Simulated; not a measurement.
Entries from a set of simulations; values are calculated unless marked as measured.

```json
{"subject": "C (P6_3/mmc, 4 atoms in the cell): phonons and vibrational spectra", "lattice_ang": [[2.4449, 0.0, 0.0], [-1.2225, 2.1173, 0.0], [0.0, 0.0, 6.6494]], "atoms": [["C", 1.0, 1.0, 0.75], ["C", 0.0, 0.0, 0.25], ["C", 0.3333, 0.6667, 0.75], ["C", 0.6667, 0.3333, 0.25]], "method": "DFT LDA, scalar-relativistic, plane waves, PAW", "program": "unnamed code", "settings_of_one_run": "cutoff 420 eV, 24×24×8 k-mesh, Methfessel-Paxton occupations, smearing width 0.2 eV, PAW set soft 2", "cost": "3 runs, 52 s in all on 4 threads of Arm Neoverse V1, shared host (the runs of this entry)", "notes": "The database entry behind the starting cell differs from later determinations by our own check (0.1 to 0.3 % short, probably kX units). With no gap, or one that is small against the smearing, the frequencies hang on the k mesh and the smearing, most of all near Kohn anomalies. These are harmonic frequencies at zero temperature: anharmonic shifts, linewidths and thermal expansion are left out.", "results": {"space_group_after_relaxation_within_0p01_a": "P6_3/mmc", "volume_per_atom": "8.61 Å³", "electronic_character": "no gap on this mesh", "highest_optical_mode_at_the_zone_centre_no_lo_to_term": "1604 cm⁻¹", "lowest_optical_zone_centre_mode": "41.9 cm⁻¹", "imaginary_modes_at_gamma_the_only_wavevector_solved": "none"}}
```

[Logs are printed without paths, hosts, clocks, repeated set-up lines and the standing remarks that a program may print on its own settings, such as how far it seeks lower states.]

[Hosts, paths, dates, database ids (printed as entryN), source tags and the programs' standing remarks are cut or masked in the printed files.]
